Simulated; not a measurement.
**Al2O3 (R-3c): V_Al-V_O, q = +1**

How does the lattice of Al2O3 (R-3c) respond to V_Al-V_O at charge +1, and which states lie at the filling edge? The model is a cell of 80 host atoms with 1 Al and 1 O taken out.

Method: plane-wave PAW DFT, PBEsol; relaxation and single points of a defect supercell at fixed charge in a uniform background.

### 1. Set-up

The cell holds 78 atoms: 31 Al and 47 O. Its edges and angles: a = 10.278 Å, b = 10.278 Å, c = 10.278 Å, α = 55.3°, β = 55.3°, γ = 55.3°. It derives from Al2O3 (space group R-3c). Nearest the centre at fractional (0.526, 0.352, 0.449): O17 at 2.13 Å, O46 at 2.19 Å, Al51 at 2.24 Å, O19 at 2.24 Å, O25 at 2.24 Å, Al40 at 2.47 Å, Al52 at 2.69 Å, O15 at 2.75 Å. The cell carries charge +1.

Screening for the image-charge correction: ε∞ = (3.29, 3.29, 3.26), ε0 = (9.66, 9.66, 11.75), from a response run on this crystal (DFPT, PBEsol) at that run's own cell.

The cell's shortest repeat is 9.5 Å.

Spin is on, and the cell's moment is fixed at 2 μB.

### 2. Relaxation, PBEsol

Each atom starts 0.05 Å or so off its site in a random direction. Forces are taken at one point at (¼, ¼, ¼). The cell holds 1 electron fewer than the neutral one, with a uniform background that keeps it neutral on the whole. The moment is locked at 2 μB to get this spin state; other moments, where tried, are runs of their own.

qp1_M2.relax/input.yaml reads:

```yaml
crystal:
  lattice:
    - [4.77330533, 2.75586912, 8.67524507]
    - [-4.77330533, 2.75586912, 8.67524507]
    - [0.0, -5.51173823, 8.67524507]
  atoms:
    - { symbol: Al, position: [0.3239766, 0.3239766, 0.3239766] }
    - { symbol: Al, position: [0.0739766, 0.0739766, 0.0739766] }
    - { symbol: Al, position: [0.1760234, 0.1760234, 0.1760234] }
    - { symbol: O, position: [0.22208415, 0.02791585, 0.375] }
    - { symbol: O, position: [0.47208415, 0.125, 0.27791585] }
    - { symbol: O, position: [0.02791585, 0.375, 0.22208415] }
    - { symbol: O, position: [0.375, 0.22208415, 0.02791585] }
    - { symbol: O, position: [0.125, 0.27791585, 0.47208415] }
    - { symbol: O, position: [0.27791585, 0.47208415, 0.125] }
    - { symbol: Al, position: [0.3239766, 0.3239766, 0.8239766] }
    - { symbol: Al, position: [0.4260234, 0.4260234, 0.9260234] }
    - { symbol: Al, position: [0.0739766, 0.0739766, 0.5739766] }
    - { symbol: Al, position: [0.1760234, 0.1760234, 0.6760234] }
    - { symbol: O, position: [0.22208415, 0.02791585, 0.875] }
    - { symbol: O, position: [0.47208415, 0.125, 0.77791585] }
    - { symbol: O, position: [0.02791585, 0.375, 0.72208415] }
    - { symbol: O, position: [0.375, 0.22208415, 0.52791585] }
    - { symbol: O, position: [0.125, 0.27791585, 0.97208415] }
    - { symbol: O, position: [0.27791585, 0.47208415, 0.625] }
    - { symbol: Al, position: [0.3239766, 0.8239766, 0.3239766] }
    - { symbol: Al, position: [0.4260234, 0.9260234, 0.4260234] }
    - { symbol: Al, position: [0.0739766, 0.5739766, 0.0739766] }
    - { symbol: Al, position: [0.1760234, 0.6760234, 0.1760234] }
    - { symbol: O, position: [0.22208415, 0.52791585, 0.375] }
    - { symbol: O, position: [0.47208415, 0.625, 0.27791585] }
    - { symbol: O, position: [0.02791585, 0.875, 0.22208415] }
    - { symbol: O, position: [0.375, 0.72208415, 0.02791585] }
    - { symbol: O, position: [0.125, 0.77791585, 0.47208415] }
    - { symbol: O, position: [0.27791585, 0.97208415, 0.125] }
    - { symbol: Al, position: [0.3239766, 0.8239766, 0.8239766] }
    - { symbol: Al, position: [0.4260234, 0.9260234, 0.9260234] }
    - { symbol: Al, position: [0.0739766, 0.5739766, 0.5739766] }
    - { symbol: Al, position: [0.1760234, 0.6760234, 0.6760234] }
    - { symbol: O, position: [0.22208415, 0.52791585, 0.875] }
    - { symbol: O, position: [0.47208415, 0.625, 0.77791585] }
    - { symbol: O, position: [0.02791585, 0.875, 0.72208415] }
    - { symbol: O, position: [0.375, 0.72208415, 0.52791585] }
    - { symbol: O, position: [0.125, 0.77791585, 0.97208415] }
    - { symbol: O, position: [0.27791585, 0.97208415, 0.625] }
    - { symbol: Al, position: [0.8239766, 0.3239766, 0.3239766] }
    - { symbol: Al, position: [0.9260234, 0.4260234, 0.4260234] }
    - { symbol: Al, position: [0.5739766, 0.0739766, 0.0739766] }
    - { symbol: Al, position: [0.6760234, 0.1760234, 0.1760234] }
    - { symbol: O, position: [0.72208415, 0.02791585, 0.375] }
    - { symbol: O, position: [0.97208415, 0.125, 0.27791585] }
    - { symbol: O, position: [0.52791585, 0.375, 0.22208415] }
    - { symbol: O, position: [0.875, 0.22208415, 0.02791585] }
    - { symbol: O, position: [0.77791585, 0.47208415, 0.125] }
    - { symbol: Al, position: [0.8239766, 0.3239766, 0.8239766] }
    - { symbol: Al, position: [0.9260234, 0.4260234, 0.9260234] }
    - { symbol: Al, position: [0.5739766, 0.0739766, 0.5739766] }
    - { symbol: Al, position: [0.6760234, 0.1760234, 0.6760234] }
    - { symbol: O, position: [0.72208415, 0.02791585, 0.875] }
    - { symbol: O, position: [0.97208415, 0.125, 0.77791585] }
    - { symbol: O, position: [0.52791585, 0.375, 0.72208415] }
    - { symbol: O, position: [0.875, 0.22208415, 0.52791585] }
    - { symbol: O, position: [0.625, 0.27791585, 0.97208415] }
    - { symbol: O, position: [0.77791585, 0.47208415, 0.625] }
    - { symbol: Al, position: [0.8239766, 0.8239766, 0.3239766] }
    - { symbol: Al, position: [0.9260234, 0.9260234, 0.4260234] }
    - { symbol: Al, position: [0.5739766, 0.5739766, 0.0739766] }
    - { symbol: Al, position: [0.6760234, 0.6760234, 0.1760234] }
    - { symbol: O, position: [0.72208415, 0.52791585, 0.375] }
    - { symbol: O, position: [0.97208415, 0.625, 0.27791585] }
    - { symbol: O, position: [0.52791585, 0.875, 0.22208415] }
    - { symbol: O, position: [0.875, 0.72208415, 0.02791585] }
    - { symbol: O, position: [0.625, 0.77791585, 0.47208415] }
    - { symbol: O, position: [0.77791585, 0.97208415, 0.125] }
    - { symbol: Al, position: [0.8239766, 0.8239766, 0.8239766] }
    - { symbol: Al, position: [0.9260234, 0.9260234, 0.9260234] }
    - { symbol: Al, position: [0.5739766, 0.5739766, 0.5739766] }
    - { symbol: Al, position: [0.6760234, 0.6760234, 0.6760234] }
    - { symbol: O, position: [0.72208415, 0.52791585, 0.875] }
    - { symbol: O, position: [0.97208415, 0.625, 0.77791585] }
    - { symbol: O, position: [0.52791585, 0.875, 0.72208415] }
    - { symbol: O, position: [0.875, 0.72208415, 0.52791585] }
    - { symbol: O, position: [0.625, 0.77791585, 0.97208415] }
    - { symbol: O, position: [0.77791585, 0.97208415, 0.625] }
  host:
    repeats: [2, 2, 2]
    atoms:
      - { symbol: Al, position: [0.6479532, 0.6479532, 0.6479532] }
      - { symbol: Al, position: [0.8520468, 0.8520468, 0.8520468] }
      # ... 8 more atoms of the perfect host
total_charge: 1
basis:
  ecutwfc: 420
  xc_grid: 2
hamiltonian:
  xc: pbesol
  pseudopotentials: { kind: paw, paw: { folder: soft_1 }, xc_functional: pbe }
kpoints:
  mp_grid: { grid: [1, 1, 1], shift: [0.25, 0.25, 0.25] }
magnetization:
  spin_polarized: true
  initial_magnetization: 2
  spin_locking: { lock_magnetization: hard }
scf:
  occupations: { method: fixed }
  max_iter: 80
output:
  forces: true
  charged_corrections:
    epsilon: [3.29, 3.29, 3.26]
    static_epsilon: [9.66, 9.66, 11.75]
    defect_position: [0.525512, 0.35197, 0.449054]
relax:
  f_tol: 0.02
  max_steps: 80
  random_displacement: { amplitude: 0.05, seed: 6141 }
checkpoint:
  write: "../qp1_M2.relax.run"
  compress: false
  write_wavefunctions: true
  write_every: 100000
```

Run with:

```console
$ dft run input.yaml --threads 4 --pin off --max-ram 7536MiB --backend cpu --events-out ev --progress --plain --runs-dir out
```

Numbers of over 12 decimals in the logs are rounded to 6 here.

Output:

```text
[... repeated set-up lines and file paths are left out, and long positions are rounded to six places ...]
Engine: dft, aarch64-unknown-linux-gnu
Pseudopotentials: kind: paw
Pseudopotential: Al, paw, valence charge 3, recommended cutoff 420 eV (normal), soft_1/Al.paw
Pseudopotential: O, paw, valence charge 6, recommended cutoff 420 eV (normal), soft_1/O.paw
Functional definition: PBEsol
  exchange = pbesol_x
  correlation = pbesol_c
Crystal: 78 atoms, lattice volume = 684.717 Å³
Basis set: ecut = 420 eV, 13355 PW (Γ), exchange–correlation on 144×144×144 points (8 copies of the dense FFT grid, shifted against one another)
Bands: 266, of which v1, the nominal top of the filled ones, is band 187 counted from 1 (186 counted from 0)
Symmetry: 1 space group operations
k-points: 1
Non-local potential: Al, projectors of the file, l = 0: 2, l = 1: 2, l = 2: 1
Non-local potential: O, projectors of the file, l = 0: 2, l = 1: 2, l = 2: 1
PAW form: soft (Blöchl's): semilocal exchange-correlation on the pseudo side does not see the compensation charge
PAW frozen core: Al, regenerated for the run's functional, and the local potential with it (the file was generated under x = pbe(κ = 0.804, μ = 0.219515), c = pbe(β = 0.066725))
PAW frozen core: O, regenerated for the run's functional, and the local potential with it (the file was generated under x = pbe(κ = 0.804, μ = 0.219515), c = pbe(β = 0.066725))
PAW one-centre angular grid: Al, 110 points (default); XC on 64 Gauss nodes
PAW one-centre angular grid: O, 110 points (default); XC on 64 Gauss nodes
Initial density: superposition of atomic densities (chi_scale 0.1, normalization cell, long waves kept (reshape's long-wave potential 0.17 eV rms))
Starting moments: Σ|m| = 2 μB on 78 of 78 sites
Initial wavefunctions: pseudopotential atomic-orbital guess
Functional: x = pbesol(κ = 0.804, μ = 0.123457), c = pbesol(β = 0.046)
SCF iter   1: F=—  HF=-42766.982334 eV  |F-HF|=—  |Δ(HF+E_count)|=         —  Δρ=6.41e-2 (↑6.15e-2 ↓6.41e-2)  dr2=1.02e2  dr2_m=1.23e0  M=2.000 μB ∫|m|=2.037 μB  β_m=0.30  ethr=3.10e-3  ⟨swp⟩=5.0  Hψ=1598  notcnv=0  defer=152
preconditioner: auto → Resta (q_TF=auto, 2.467 Å⁻¹)  ε∞=3.3  [insulator: Δε(μ)=0.262 eV  Ē_g=17.955 eV  n_scr=174 (ndim 8)  ℏωp=27.4 eV  f_vac=0.000  ε∞_Penn≈3.3]
spin=Collinear: Resta preconditioning applied to the charge; magnetization (m = ρ↑ − ρ↓) channel mixes plain (no charge-response kernel on spin).
SCF iter   2: F=—  HF=-42745.637229 eV  |F-HF|=—  |Δ(HF+E_count)|=    2.13e1  Δρ=3.85e-2 (↑3.01e-2 ↓3.85e-2)  dr2=3.22e1  dr2_m=1.06e0  M=2.000 μB ∫|m|=2.052 μB  β_m=0.41  ethr=3.10e-3  ⟨swp⟩=3.0  Hψ=910  notcnv=0  defer=154
SCF iter   3: F=—  HF=-42741.894809 eV  |F-HF|=—  |Δ(HF+E_count)|=    3.74e0  Δρ=3.71e-2 (↑1.84e-2 ↓3.71e-2)  dr2=1.77e1  dr2_m=1.02e0  M=2.000 μB ∫|m|=2.208 μB  β_m=0.36  ethr=3.10e-3  ⟨swp⟩=3.0  Hψ=1046  notcnv=0  defer=152
SCF iter   4: F=—  HF=-42739.149474 eV  |F-HF|=—  |Δ(HF+E_count)|=    2.75e0  Δρ=2.39e-2 (↑1.14e-2 ↓2.39e-2)  dr2=5.79e0  dr2_m=6.87e-1  M=2.000 μB ∫|m|=2.146 μB  β_m=0.68  ethr=3.10e-3  ⟨swp⟩=2.0  Hψ=569  notcnv=0  defer=153
SCF iter   5: F=—  HF=-42739.182541 eV  |F-HF|=—  |Δ(HF+E_count)|=   3.31e-2  Δρ=2.39e-2 (↑6.73e-3 ↓2.39e-2)  dr2=7.36e0  dr2_m=5.86e-1  M=2.000 μB ∫|m|=2.291 μB  β_m=0.54  ethr=1.55e-3  ⟨swp⟩=3.0  Hψ=765  notcnv=0  defer=152
SCF iter   6: F=—  HF=-42738.514809 eV  |F-HF|=—  |Δ(HF+E_count)|=   6.68e-1  Δρ=2.28e-2 (↑3.37e-3 ↓2.28e-2)  dr2=5.08e0  dr2_m=6.84e-1  M=2.000 μB ∫|m|=2.217 μB  β_m=0.41  ethr=1.55e-3  ⟨swp⟩=2.0  Hψ=758  notcnv=0  defer=154
SCF iter   7: F=—  HF=-42738.341086 eV  |F-HF|=—  |Δ(HF+E_count)|=   1.74e-1  Δρ=1.36e-2 (↑1.60e-3 ↓1.36e-2)  dr2=2.10e0  dr2_m=2.53e-1  M=2.000 μB ∫|m|=2.227 μB  β_m=0.35  ethr=1.36e-3  ⟨swp⟩=2.0  Hψ=474  notcnv=0  defer=152
SCF iter   8: F=—  HF=-42738.277345 eV  |F-HF|=—  |Δ(HF+E_count)|=   6.37e-2  Δρ=6.86e-3 (↑7.85e-4 ↓6.86e-3)  dr2=4.60e-1  dr2_m=6.93e-2  M=2.000 μB ∫|m|=2.209 μB  β_m=0.36  ethr=5.62e-4  ⟨swp⟩=2.0  Hψ=388  notcnv=0  defer=151
SCF iter   9: F=—  HF=-42738.257340 eV  |F-HF|=—  |Δ(HF+E_count)|=   2.00e-2  Δρ=3.24e-3 (↑4.98e-4 ↓3.24e-3)  dr2=9.73e-2  dr2_m=1.58e-2  M=2.000 μB ∫|m|=2.213 μB  β_m=0.37  ethr=1.23e-4  ⟨swp⟩=2.0  Hψ=469  notcnv=0  defer=152
SCF iter  10: F=—  HF=-42738.254120 eV  |F-HF|=—  |Δ(HF+E_count)|=   3.22e-3  Δρ=3.07e-3 (↑4.59e-4 ↓3.07e-3)  dr2=7.13e-2  dr2_m=1.54e-2  M=2.000 μB ∫|m|=2.216 μB  β_m=0.67  ethr=2.60e-5  ⟨swp⟩=2.0  Hψ=396  notcnv=0  defer=154
SCF iter  11: F=—  HF=-42738.264683 eV  |F-HF|=—  |Δ(HF+E_count)|=   1.06e-2  Δρ=4.41e-3 (↑5.60e-4 ↓4.41e-3)  dr2=1.85e-1  dr2_m=2.73e-2  M=2.000 μB ∫|m|=2.215 μB  β_m=0.47  ethr=1.91e-5  ⟨swp⟩=2.0  Hψ=629  notcnv=0  defer=154  recentre
SCF iter  12: F=—  HF=-42738.253872 eV  |F-HF|=—  |Δ(HF+E_count)|=   1.08e-2  Δρ=1.42e-3 (↑2.70e-4 ↓1.42e-3)  dr2=1.98e-2  dr2_m=2.67e-3  M=2.000 μB ∫|m|=2.219 μB  β_m=0.41  ethr=1.91e-5  ⟨swp⟩=2.5  Hψ=674  notcnv=0  defer=154
SCF iter  13: F=—  HF=-42738.253280 eV  |F-HF|=—  |Δ(HF+E_count)|=   5.91e-4  Δρ=1.48e-3 (↑9.49e-5 ↓1.48e-3)  dr2=1.73e-2  dr2_m=3.32e-3  M=2.000 μB ∫|m|=2.216 μB  β_m=0.43  ethr=5.28e-6  ⟨swp⟩=2.0  Hψ=672  notcnv=0  defer=152
[...]
relax step   2: F+E_penalty+E_count = -42741.48139158 eV  Δ(F+E_penalty+E_count) = -3.228e0 eV  max|allowed force component| = 2.056e0 eV/Å  Δτ_max = 0.1561 Å  (16 SCF iters, dr2 threshold 1.00e-4 eV, accepted)
relax step   3: F+E_penalty+E_count = -42742.96450045 eV  Δ(F+E_penalty+E_count) = -1.483e0 eV  max|allowed force component| = 6.110e-1 eV/Å  Δτ_max = 0.1933 Å  (22 SCF iters, dr2 threshold 1.00e-4 eV, accepted)
relax step   4: F+E_penalty+E_count = -42743.08268963 eV  Δ(F+E_penalty+E_count) = -1.182e-1 eV  max|allowed force component| = 4.623e-1 eV/Å  Δτ_max = 0.0858 Å  (25 SCF iters, dr2 threshold 3.30e-5 eV, accepted)
relax step   5: F+E_penalty+E_count = -42743.13646704 eV  Δ(F+E_penalty+E_count) = -5.378e-2 eV  max|allowed force component| = 6.548e-2 eV/Å  Δτ_max = 0.0302 Å  (14 SCF iters, dr2 threshold 1.89e-5 eV, accepted)
relax step   6: F+E_penalty+E_count = -42743.13845440 eV  Δ(F+E_penalty+E_count) = -1.987e-3 eV  max|allowed force component| = 3.016e-2 eV/Å  Δτ_max = 0.0051 Å  (16 SCF iters, accepted)
[...]
relax step   7: F+E_penalty+E_count = -42743.13882998 eV  Δ(F+E_penalty+E_count) = -3.756e-4 eV  max|allowed force component| = 1.706e-2 eV/Å  Δτ_max = 0.0025 Å  (14 SCF iters, accepted)
NSCF: frozen V_eff on 1 k-points
the band table was solved once a step of the walk had ended and its energy, with any forces and stress, was formed, with the checks that follow a solve (2819 applications of the Hamiltonian). They found nothing against the state; [...]
SCF converged after 14 iterations
Stability checked in part: among states of this total moment the steps that led to this state did not find it unstable. No probe was made; neither looks for a lower state of another moment (fixed_total_moment; see scf.lower_state_search)
Magnetization: 2.0000 μB (188.0000 up, 186.0000 down)
Absolute magnetization: 2.1535 μB (∫|ρ↑−ρ↓|, with the PAW one-centre terms)
Spin contamination: 0.0037 ħ² per cell (⟨S²⟩ above its minimum at these occupations)
Per-site moments (μB) at R_I (Å): [(-0.00151429, 0.770562), (-0.000123448, 0.761853), (-1.7876860980890613e-5, 0.758461), [... 75 left out ...]
Free energy (F): -42743.138830 eV
Harris-Foulkes:  -42743.138830 eV  (|F-HF|=2.79e-9)
Internal energy: -42743.138830 eV  (E = F + TS)
E sigma→0 (E₀):  -42743.138830 eV
Fermi energy:    7.421840 (↑ 7.198517, ↓ 7.421840) eV
--- Per-component energies (eV) ---
  E_band       = 291.275020
  E_kinetic    = 8865.498395
  E_local      = -16163.325530  (includes V_loc(G=0)·N_el)
  E_nonlocal   = 2765.552640
  E_hartree    = 6133.534542
  E_xc         = -4553.544695
  E_vxc        = -5269.871974  (∫ρ·V_xc dr)
  E_paw        = -21561.167296  (= ΣΔE_a)
  E_vpaw       = -2173.684590  (= ΣTr[D̂ρ^β])
  E_aug_tail   = 0.037090  (compensation charges beyond the density's cutoff)
  E_ewald      = -18231.975820
  E_core_change = 2.251843  (= ΣΔE_core)
  E_smearing   = -0.000000  (= −TS)
  E_closure    = 0.000000  (closes the sum)
  E_deformation_potential = 18.050597  (in the stress; not in F)
  Σ components = -42743.138830   (vs F -42743.138830, Δ=0.00e0)
--- Forces (eV/Å), atoms counted from 1 ---
  atom   1  Al     0.00277168     0.00455375     0.00792701
  atom   2  Al    -0.00121943    -0.00289364    -0.00366422
  [... 12 atoms left out ...]
  atom  15  O     -0.00141146     0.00331315     0.00397831
  [... 1 atom left out ...]
  atom  17  O     -0.00409699    -0.00663756    -0.00249875
  [... 1 atom left out ...]
  atom  19  O     -0.00835018    -0.00553027    -0.00122450
  [... 4 atoms left out ...]
  atom  24  O     -0.00821099    -0.00587543     0.00795545
  atom  25  O     -0.00227912     0.00239310    -0.00190134
  [... 14 atoms left out ...]
  atom  40  Al    -0.00001474    -0.00319220     0.00093965
  [... 5 atoms left out ...]
  atom  46  O      0.00469539     0.00147735     0.00755597
  [... 1 atom left out ...]
  atom  48  O     -0.00217933     0.00401858     0.00039483
  [... 2 atoms left out ...]
  atom  51  Al     0.00434549    -0.00016035    -0.00132629
  atom  52  Al     0.00308594    -0.00446805     0.00060794
  [... 26 atoms left out ...]
  max |Σ_I F_I| component: 1.81e-5 eV/Å
--- Charged-cell corrections in eV (Makov–Payne, q = +1.000 e, ε = [9.660, 9.660, 11.750]) ---
  F (periodic)     = -42743.138830  (uncorrected; the corrections below are reported, never added to it)
  E_corr1          = +0.228800  (monopole, q²α_M/2ε̄L, of the cell on which ε is isotropic)
  F Makov-Payne    = -42742.910030  (F + E_corr1; no measured alignment; for a localised charge, not one spread in a band: unchecked)
  no potential alignment in this run, which stands beside a crystal: run the host's input off dft write-host-input, and read the two finished runs by dft place-levels (neither reads a slab, a wire or a sheet, whose cell leaves a vacuum)
--- Band table (eV) ---
  k-point 0 ↑: bands = ["-11.9549", "-11.4417", "-11.1341", "-11.0089", [... 258 left out ...] "20.0798", "20.1189", "20.1560", "20.1878"]
  k-point 0 ↓: bands = ["-11.9240", "-11.4091", "-11.1193", "-10.9726", [... 258 left out ...] "20.0955", "20.1359", "20.1745", "20.2019"]
--- Relaxed structure (7 steps of the walk, 7 accepted, 0 SCFs on fresh bases) ---
  F+E_penalty+E_count = -42743.13882998 eV   max|allowed force component| = 1.706e-2 eV/Å
  atoms:
    - { symbol: Al, position: [0.331810, 0.327081, 0.330841] }
    - { symbol: Al, position: [0.073743, 0.075118, 0.073839] }
    [... 12 atoms left out ...]
    - { symbol: O, position: [0.476688, 0.129991, 0.766665] }
    [... 1 atom left out ...]
    - { symbol: O, position: [0.374475, 0.206542, 0.533448] }
    [... 1 atom left out ...]
    - { symbol: O, position: [0.259875, 0.478529, 0.639346] }
    [... 4 atoms left out ...]
    - { symbol: O, position: [0.207149, 0.531764, 0.373401] }
    - { symbol: O, position: [0.473949, 0.643091, 0.261433] }
    [... 14 atoms left out ...]
    - { symbol: Al, position: [0.850075, 0.332688, 0.305659] }
    [... 5 atoms left out ...]
    - { symbol: O, position: [0.532004, 0.369777, 0.214796] }
    [... 1 atom left out ...]
    - { symbol: O, position: [0.778645, 0.468981, 0.128277] }
    [... 2 atoms left out ...]
    - { symbol: Al, position: [0.561303, 0.062114, 0.583007] }
    - { symbol: Al, position: [0.679766, 0.166632, 0.694853] }
    [... 26 atoms left out ...]
```

It took 2.7 min on 4 threads of Arm Neoverse V2, shared host; peak memory 2.2 GiB.

Relaxation path:

```csv
step,energy less that of the first step (eV),largest force component (eV/Å)
1,0.0000,4.5022
2,-3.2281,2.0558
3,-4.7112,0.6110
4,-4.8294,0.4623
5,-4.8831,0.0655
6,-4.8851,0.0302
7,-4.8855,0.0171
```

The atoms that moved most (Å, from the sites as typed, ahead of the random displacement, the mean shift of all atoms taken out):

| atom | dx | dy | dz | length |
| --- | --- | --- | --- | --- |
| Al40 | 0.082 | 0.203 | 0.136 | 0.258 |
| Al51 | -0.005 | -0.111 | -0.141 | 0.180 |
| O25 | -0.078 | 0.152 | 0.023 | 0.173 |
| Al52 | 0.062 | -0.113 | 0.107 | 0.168 |
| O19 | -0.118 | -0.105 | 0.017 | 0.159 |
| Al1 | 0.022 | -0.002 | 0.148 | 0.149 |
| O24 | -0.091 | -0.016 | -0.117 | 0.149 |
| O17 | 0.071 | -0.069 | -0.098 | 0.139 |

The largest force component ends at 0.0171 eV/Å, within the tolerance of 0.02 eV/Å. The energy fell by 4.89 eV, counted from the randomly displaced start.

The atoms nearest to the centre after the run:

```
atom  distance (Å)
 O17         2.243
 O46         2.273
Al51         2.360
 O25         2.398
 O19         2.399
 O15         2.661
Al40         2.707
Al52         2.859
 O55         2.871
 O48         2.895
 O63         2.917
```

(Continued in part 2 of 2.)

[Logs are printed without paths, hosts, clocks, repeated set-up lines and the standing remarks that a program may print on its own settings, such as how far it seeks lower states.]

[Hosts, paths, dates, database ids (printed as entryN), source tags and the programs' standing remarks are cut or masked in the printed files.]

[A defect's name tells the site on which it was built; relaxed atoms can leave that site.]

[For some hosts the program warned that the k-mesh of the response run may be too coarse for force constants and the static dielectric constant; such warnings are not shown here.]
